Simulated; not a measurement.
# Phonons of InAs (F-43m), part 2 of 3

Question: is the lattice of InAs (F-43m) stable, and if so, what are its coupling constant and resistivity?

DFT PBE, scalar-relativistic, plane waves, PAW; PAW set soft_1.

So far. Step 2 (Relaxation): The largest force is now zero by symmetry and the largest stress component 0.0062 GPa, small enough for phonons.

### 3. Lattice stability: q 2×2×2, k 4×4×4

Couplings are defined for a stable lattice alone, so phonons come first.

File input.yaml:

```yaml
crystal:
  lattice:
    - [0.0, 3.093434011, 3.093434011]
    - [3.093434011, 0.0, 3.093434011]
    - [3.093434011, 3.093434011, 0.0]
  atoms:
    - { symbol: In, position: [0.0, 0.0, 0.0] }
    - { symbol: As, position: [0.25, 0.25, 0.25] }
kpoints:
  mp_grid: { grid: [4, 4, 4] }
hamiltonian:
  xc: pbe
  pseudopotentials: { kind: paw, paw: { folder: soft_1 } }
scf:
  occupations: { method: methfessel_paxton, width: 0.2 }
output:
  eigenvalues: true
phonons:
  method: dfpt
  qmesh: [2, 2, 2]
  temperatures: { t_max: 1000, t_step: 50 }
  qpath:
    path:
      - [[0.0, 0.0, 0.0], [-0.5, -0.5, 0.0], [-0.375, -0.375, 0.25]]
      - [[-0.375, 0.0, 0.375], [0.0, 0.0, 0.0], [0.0, 0.0, 0.5], [-0.5, -0.25, 0.25], [-0.5, -0.5, 0.0]]
    npoints: 10
```

Command:

```bash
> dft run input.yaml --threads 4 --pin off --max-ram 12288MiB --backend cpu --events-out ev --progress --plain --runs-dir out
```

Numbers of over 12 decimals in the logs are rounded to 6 here.

Log:

```text
Warning: phonons: the dynamical matrix that this run interpolates holds no multipole term above the dipole-dipole one, and a site of this crystal is no centre of inversion, so its interpolated transverse optical and acoustic branches and sound speeds can stay off near Gamma, and the density of states and the thermodynamics with them. What a run solves at a wave vector of phonons.qpoints, Gamma apart, where the deck admits one, is free of this, and under fd what a larger phonons.supercell samples
[...]
Crystal: 2 atoms, lattice volume = 59.204 Å³
Basis set: ecut = 420 eV, 1139 PW (Γ), exchange–correlation on 60×60×60 points (8 copies of the dense FFT grid, shifted against one another)
Bands: 18, of which v1, the nominal top of the filled ones, is band 14 counted from 1 (13 counted from 0)
Symmetry: 24 space group operations
k-points: 8 of 64 (time reversal used)
[...]
SCF iter   1: F=—  HF=-10454.488131 eV  |F-HF|=—  |Δ(HF+E_count)|=         —  Δρ=2.85e-2  dr2=4.02e-1  ethr=3.10e-3  ⟨swp⟩=5.0  Hψ=683  notcnv=0
[...]
SCF iter  10: F=-10454.421626 eV  HF=-10454.421626 eV  |F-HF|=1.82e-12  |Δ(HF+E_count)|=  3.09e-11  S|Δr|=    0.00e0  Δρ=1.20e-8  dr2=7.05e-14  ethr=1.00e-12  ⟨swp⟩=6.0  Hψ=599  notcnv=0
SCF 1 converged in 10 iterations: F = -10454.421626 eV  dr2 = 7.05e-14
[...]
SCF iter   1: F=—  HF=-10454.421629 eV  |F-HF|=—  |Δ(HF+E_count)|=         —  Δρ=1.51e-6  dr2=5.78e-10  ethr=1.95e-7  ⟨swp⟩=2.2  Hψ=1031  notcnv=0
eigensolver tolerance schedule: the retry pair's looser diagonalisation over-reported the residual by 94619.18 of it (diagonalisation noise at an unbounded share of the residual, at the tolerance the schedule requests for it); recorded, not acted on — ethr = c·dr2/N_el stays at c = 1.0e-1
[...]
SCF iter   2: F=—  HF=-10454.421626 eV  |F-HF|=—  |Δ(HF+E_count)|=   3.49e-6  S|Δr|=    0.00e0  Δρ=1.13e-6  dr2=4.24e-10  ethr=2.06e-12  ⟨swp⟩=3.8  Hψ=379  notcnv=0
[...]
SCF iter   7: F=-10454.421626 eV  HF=-10454.421626 eV  |F-HF|=9.09e-12  |Δ(HF+E_count)|=  1.82e-12  S|Δr|=    0.00e0  Δρ=1.27e-7  dr2=4.13e-12  ethr=1.00e-12  ⟨swp⟩=2.0  Hψ=232  notcnv=0
SCF 2 converged in 7 iterations: F = -10454.421626 eV  dr2 = 4.13e-12
k-points: 18 of 64 (irreducible under 4 space group operations, time reversal used)
[...]
SCF iter   3: F=-10454.419298 eV  HF=-10454.419298 eV  |F-HF|=0.00e0  |Δ(HF+E_count)|=  2.73e-11  Δρ=1.85e-7  dr2=1.21e-11  ethr=1.00e-12  ⟨swp⟩=1.0  Hψ=932  notcnv=0
WARN: a fill by count may have filled part of one level: at k-index 0 the highest filled band, 6.843068 eV, and the lowest empty band, 6.843068 eV, stand 3.553e-15 eV apart, within the solve's uncertainty, 1.000e-5 eV. If they are one level, whatever splits it, however little, can move the result. A smearing (`scf.occupations.method` with a `width`) well over the split that the run's distortions make, where the deck  [...]
SCF 3 converged in 3 iterations: F = -10454.419298 eV  dr2 = 1.21e-11
NSCF: frozen V_eff on 8 k-points
phonons: the run's symmetry doesn't show that the Born effective charges vanish, and it interpolates frequencies without the dipole-dipole term. In a polar insulator or semiconductor they then lack LO-TO splitting, and the branches near Gamma, sound speeds, density of states, thermodynamics and thermal conductivity can be off. Where the input admits it, phonons.dielectric: true or phonons.non_analytic_term supplies t [...]
[...]
DFPT response loops at q = (0, 0, 0) (fractional): preconditioner auto → Kerker (q_TF=auto, 2.408 Å⁻¹) (partly filled bands, converged f_vac=0.121); β = 1.00, the filter's whole step (`scf.mixing.beta` (0.50) is not read by the response loops under this deck's `scf.mixing.preconditioner`; to damp them name `kerker` or `kerker_dos`, under which they read `scf.mixing.beta`, and type it under 1.00, their step now; both keys bind the ground state too); Broyden in place of MSR1
[...]
SCF converged after 10 iterations
Stability not checked: this state was not tested for a lower state beside it, because cold or Methfessel-Paxton smearing, or corrected tetrahedra, fill the levels in a way that the test cannot read (fill_not_monotonic; see scf.lower_state_search)
Free energy (F): -10454.421626 eV
[...]
Internal energy: -10454.419381 eV  (E = F + TS)
E sigma→0 (E₀):  -10454.421064 eV
Entropy (-TS):   -0.002245 eV (-1.122 meV/atom)
Fermi energy:    6.882905 eV
Step filling:    the computed levels leave a gap of 0.0000 eV = 0.0 smearing widths at the electron count; against every level under it full and every level over it empty, smearing changes F+E_penalty+E_count by -2.328 meV and its σ→0 estimate by -1.766 meV
[...]
--- Band table (eV; the first three rows and the last of 8) ---
  k-point 0: bands = [... 10 lower, -4.5985, 6.2844, 6.8431, 6.8431, 6.8431, 10.6950, 10.6950, 10.6950]
  k-point 1: bands = [... 10 lower, -4.0688, 3.2478, 6.3284, 6.3284, 7.9029, 11.3658, 11.3658, 11.7864]
  k-point 2: bands = [... 10 lower, -3.3291, 1.3966, 5.9472, 5.9472, 7.6397, 11.4580, 11.4580, 13.5831]
  k-point 7: bands = [... 10 lower, -2.8208, 1.3964, 4.1618, 4.2517, 10.7499, 11.0986, 11.6318, 12.8862]
--- Phonons (Γ-DFPT): 2 representative perturbations + reference (Σ response iterations 6) ---
  ASR residual: 8.158e-5 → 0.000e0 eV/Å²; symmetrization residual: 1.425e-5 eV/Å²
  ASR residual per site (eV/Å²): 8.16e-5 1.59e-5
  Γ frequencies (cm⁻¹): 0.00 0.00 0.00 189.10 189.10 189.10
--- Phonons (arbitrary-q DFPT): 3 irreducible q on the 2×2×2 mesh ---
  q = [0.0000, 0.0000, 0.0000] (star 1, of the zone-centre solve; hermiticity 4.78e-6, symmetrization 1.84e-12): -0.00 -0.00 -0.00 189.10 189.10 189.10
  q = [0.0000, 0.0000, -0.5000] (star 4, 2 solved perturbations on 24 of 64 k-point pairs; hermiticity 3.09e-6, symmetrization 2.66e-12): 41.14 41.14 139.10 190.18 195.29 195.29
  q = [0.0000, -0.5000, -0.5000] (star 3, 4 solved perturbations in 62 linear systems a pass and spin channel, the states on 18 of 64 k-point pairs; hermiticity 3.17e-6, symmetrization 6.80e-13): 51.91 51.91 157.63 182.66 195.71 195.71
  sum rule: each row above includes the acoustic sum rule's correction from the zone centre's row sums; it moved no ω² by more than (0.44 cm⁻¹)²
  mesh force constants: q→R imaginary residual 1.61e-17; ASR residual 8.158e-5 → 0.000e0 eV/Å²; symmetrization residual 4.441e-15 eV/Å²
  interpolated dispersion: 62 rows × 6 modes
  density of states and harmonic sums: on the 18×18×18 q-mesh, interpolated from the force constants of a 2×2×2 supercell (no non-analytic term)
  largest difference from the sums on the solved wave vectors: F 7.44e-2 eV, S 1.07e-4 and C_V 3.23e-5 eV/K
  zero-point energy: 0.050075 eV/cell   skipped modes (ω ≤ 0): 3   left out of the sums: 8.57e-5 of the cell's modes: C_V's classical limit lies that fraction below 3 k_B per atom; for a crystal, a wire or a layer, F and S can be off by more, and a phonons.interpolated_qmesh denser along its periods is the remedy for the sampling
```

Elapsed: 7.8 s, on 4 threads of Arm Neoverse V1, shared host; peak memory 0.49 GiB.

This step gave:

```yaml
gap_by_band_count: 8.88e-16 eV
zero_point_energy: 0.05008 eV/cell
share_of_imaginary_modes_in_the_plain_interpolation_between_solved_wavevectors: 0
highest_frequency_solved_or_plainly_interpolated: 203.7 cm⁻¹
debye_temperature_second_moment: 277 K
```

Solved on the 2×2×2 mesh alone; all other wavevectors are interpolated. Phonon branches along the path, in cm⁻¹:

```
    point  branch 1  branch 2  branch 3  branch 4  branch 5  branch 6
        Γ         0         0         0       189       189       189
  halfway        38        38       101       193       193       193
        X        52        52       158       183       196       196
  halfway        52        64       153       181       196       199
        U        50        83       142       178       196       203
jump to K        50        83       142       178       196       203
  halfway        34        56       100       191       193       196
        Γ         0         0         0       189       189       189
  halfway        29        29        91       192       192       193
        L        41        41       139       190       195       195
  halfway        48        76       134       182       196       202
        W        62        85       138       176       200       200
  halfway        57        68       149       179       198       198
        X        52        52       158       183       196       196
```

The phonon branches as a text plot (rows in cm⁻¹):

```
    199 |         ***************                ****************
    191 |***********        ************************
    182 |           ****** ****                     ****      ***
    174 |                 *                             ******
    166 |
    157 |           ****                                       **
    149 |         **    **                                   **
    140 |                 *                     *****    ****
    132 |        *         **                  *     ****
    123 |                    **               *
    115 |       *              *
    106 |                                    *
     98 |      *                *
     89 |                  **               *            *
     81 |    **          **  **  *                     ** ***
     72 |               *      *           *         **      *
     64 |   *          *          **                     **** *
     55 |           *****       *         *         *  **    ****
     47 |  *    ****     ******  *  *             *****
     38 |      *               *         *    ******
     30 |    **                 ****        **
     21 | * *                     ****  * **
     13 | **                        **   *
      4 |*                           ****
         Γ           X  U|K            Γ         L        W     X
```

Lowest modes at the softest wavevector of the mesh. Modes at q = (0.500, 0.000, 0.000), with each element's share of the kinetic energy:

```
mode  frequency (cm⁻¹)  In %  As %
   1              41.1    64    36
   2              41.1    64    36
   3             139.1    88    12
   4             190.2    12    88
   5             195.3    36    64
   6             195.3    36    64
```

Displacements in mode 1 (41.1 cm⁻¹), the largest set to 1, in the home cell (x, y, z of the real part, then of the imaginary part):
```
In1  1.00  0.87  0.13 -0.03  0.05 -0.07
As2  0.92  0.80  0.12 -0.03  0.04 -0.07
```

Displacements in mode 5 (195.3 cm⁻¹), the largest set to 1, in the home cell (x, y, z of the real part, then of the imaginary part):
```
In1  0.00  0.60 -0.60  0.01  0.01  0.01
As2  0.01 -0.99  1.00 -0.02 -0.01 -0.01
```

The modes has structure finer than the step of the table below, so its rows give means over 10 cm⁻¹, whole bins alone (the curve runs from -10 to 220 cm⁻¹). Peaks (cm⁻¹: height): As 46.4: 0.0225, 195.2: 0.152; In 46.4: 0.0442, 134.5: 0.0424, 195.2: 0.0765.

Phonopy on the run's constants, 15x15x15 mesh, Gaussian sigma 2.0 cm⁻¹. Table of modes by wavenumber; means over each step; values in 1/cm⁻¹/cell:

```
wavenumber (cm⁻¹)       As       In
                0   4.5e-5   6.9e-5
               10   5.5e-4   8.6e-4
               20  0.00226  0.00364
               30  0.00586  0.00992
               40   0.0155   0.0286
               50   0.0189   0.0393
               60  0.00925   0.0198
               70  0.00715   0.0146
               80  0.00816   0.0167
               90  0.00328  0.00668
              100  0.00166  0.00357
              110  0.00237  0.00585
              120  0.00323   0.0102
              130  0.00485   0.0267
              140  0.00250   0.0214
              150   4.5e-4  0.00541
              160   1.8e-5   5.7e-4
              170  0.00138   5.2e-5
              180   0.0391  0.00481
              190   0.0836   0.0385
              200   0.0874   0.0417
              210  0.00226  0.00104
```

No LO-TO term; unit eigenvectors of the mass-weighted matrix. The modes at Γ (shares of kinetic energy by element, %):

```
mode  frequency (cm⁻¹)  symmetry  In %  As %
   1               0.0        T2    61    39
   2               0.0        T2    61    39
   3               0.0        T2    61    39
   4             189.1        T2    39    61
   5             189.1        T2    39    61
   6             189.1        T2    39    61
```

Displacements in mode 5 (189.1 cm⁻¹), the largest set to 1:
```
In1 -0.65  0.25  0.14
As2  1.00 -0.38 -0.21
```

Among the solved wavevectors the lowest mode, translations apart, is 41.1 cm⁻¹, so these are real on this k mesh.

### 4. Electron–phonon run: q 2×2×2, k 4×4×4, scattering 8×8×8

The cheapest meshes give a first estimate and the cost of a run.

input.yaml, as its differences from that of step 3:

```diff
@@ -26 +26,6 @@
     npoints: 10
+  electrical_resistivity:
+    mesh: [8, 8, 8]
+    temperatures: [20.0, 50.0, 77.0, 100.0, 150.0, 200.0, 300.0, 400.0, 600.0, 800.0]
+  superconductivity: { mesh: [8, 8, 8], eliashberg_equations: false }
+  electron_occupations: "off"
```

Log:

```text
[the first part of the log is left out]
  E_local      = -3570.215737  (includes V_loc(G=0)·N_el)
  E_nonlocal   = -66.197710
  E_hartree    = 1768.562139
  E_xc         = -212.623888
  E_vxc        = -162.194775  (∫ρ·V_xc dr)
  E_paw        = -6223.312069  (= ΣΔE_a)
  E_vpaw       = -390.323450  (= ΣTr[D̂ρ^β])
  E_aug_tail   = 0.000164  (compensation charges beyond the density's cutoff)
  E_ewald      = -2466.158520
  E_smearing   = -0.002245  (= −TS)
  E_closure    = -0.000000  (closes the sum)
  Σ components = -10454.421626   (vs F -10454.421626, Δ=0.00e0)
--- Band table (eV; the first three rows and the last of 8) ---
  k-point 0: bands = ["-28.0160", "-28.0160", "-28.0160", "-28.0102", "-28.0102", "-7.4565", "-7.4565", "-7.4565", "-7.3586", "-7.3586", "-4.5985", "6.2844", "6.8431", "6.8431", "6.8431", "10.6950", "10.6950", "10.6950"]
  k-point 1: bands = ["-28.0161", "-28.0160", "-28.0160", "-28.0101", "-28.0101", "-7.5039", "-7.4421", "-7.4421", "-7.3576", "-7.3576", "-4.0688", "3.2478", "6.3284", "6.3284", "7.9029", "11.3658", "11.3658", "11.7864"]
  k-point 2: bands = ["-28.0161", "-28.0159", "-28.0159", "-28.0101", "-28.0101", "-7.5478", "-7.4318", "-7.4318", "-7.3522", "-7.3522", "-3.3291", "1.3966", "5.9472", "5.9472", "7.6397", "11.4580", "11.4580", "13.5831"]
  k-point 7: bands = ["-28.0160", "-28.0160", "-28.0157", "-28.0102", "-28.0100", "-7.5772", "-7.4177", "-7.3982", "-7.3701", "-7.3519", "-2.8208", "1.3964", "4.1618", "4.2517", "10.7499", "11.0986", "11.6318", "12.8862"]
--- Phonons (Γ-DFPT): 2 representative perturbations + reference (Σ response iterations 9) ---
  ASR residual: 2.125e-6 → 0.000e0 eV/Å²; symmetrization residual: 8.247e-7 eV/Å²
  ASR residual per site (eV/Å²): 2.12e-6 1.16e-6
  Γ frequencies (cm⁻¹): 0.00 0.00 0.00 189.09 189.09 189.09
--- Phonons (arbitrary-q DFPT): 3 irreducible q on the 2×2×2 mesh ---
  q = [0.0000, 0.0000, 0.0000] (star 1, of the zone-centre solve; hermiticity 2.77e-7, symmetrization 1.84e-12): -0.00 -0.00 -0.00 189.09 189.09 189.09
  q = [0.0000, 0.0000, -0.5000] (star 4, 2 solved perturbations on 24 of 64 k-point pairs; hermiticity 1.18e-7, symmetrization 2.66e-12): 41.14 41.14 139.10 190.18 195.29 195.29
  q = [0.0000, -0.5000, -0.5000] (star 3, 4 solved perturbations in 62 linear systems a pass and spin channel, the states on 18 of 64 k-point pairs; hermiticity 1.40e-7, symmetrization 1.09e-12): 51.91 51.91 157.63 182.66 195.71 195.71
  sum rule: each row above includes the acoustic sum rule's correction from the zone centre's row sums; it moved no ω² by more than (0.07 cm⁻¹)²
  mesh force constants: q→R imaginary residual 1.61e-17; ASR residual 2.125e-6 → 0.000e0 eV/Å²; symmetrization residual 4.441e-15 eV/Å²
  interpolated dispersion: 62 rows × 6 modes
  density of states and harmonic sums: on the 18×18×18 q-mesh, interpolated from the force constants of a 2×2×2 supercell (no non-analytic term)
  largest difference from the sums on the solved wave vectors: F 7.44e-2 eV, S 1.07e-4 and C_V 3.23e-5 eV/K
  zero-point energy: 0.050076 eV/cell   skipped modes (ω ≤ 0): 3   left out of the sums: 8.57e-5 of the cell's modes: C_V's classical limit lies that fraction below 3 k_B per atom; for a crystal, a wire or a layer, F and S can be off by more, and a phonons.interpolated_qmesh denser along its periods is the remedy for the sampling
Error: electrical resistivity: no band crosses the Fermi level on the mesh, and what is asked for on it is of metals alone: remove phonons.electrical_resistivity and phonons.superconductivity, or, if the crystal is a metal, choose a denser mesh (phonons.electrical_resistivity.mesh and phonons.superconductivity.mesh)
The harmonic force constants that this run solved are whole in <dir>
```

The job ended after 10 s (4 threads; peak memory 0.49 GiB).

The run ended with an error.

The program's message: “electrical resistivity: no band crosses the Fermi level on the mesh, and what is asked for on it is of metals alone: remove phonons.electrical_resistivity and phonons.superconductivity, or, if the cry …”

No band crosses the Fermi level on this mesh, so there is nothing to scatter: at this level the crystal is a semimetal or has a gap.

(Part 2 of 3 ends here.)

[Logs are printed without paths, hosts, clocks, repeated set-up lines and the standing remarks that a program may print on its own settings, such as how far it seeks lower states.]

[Hosts, paths, dates, database ids (printed as entryN), source tags and the programs' standing remarks are cut or masked in the printed files.]
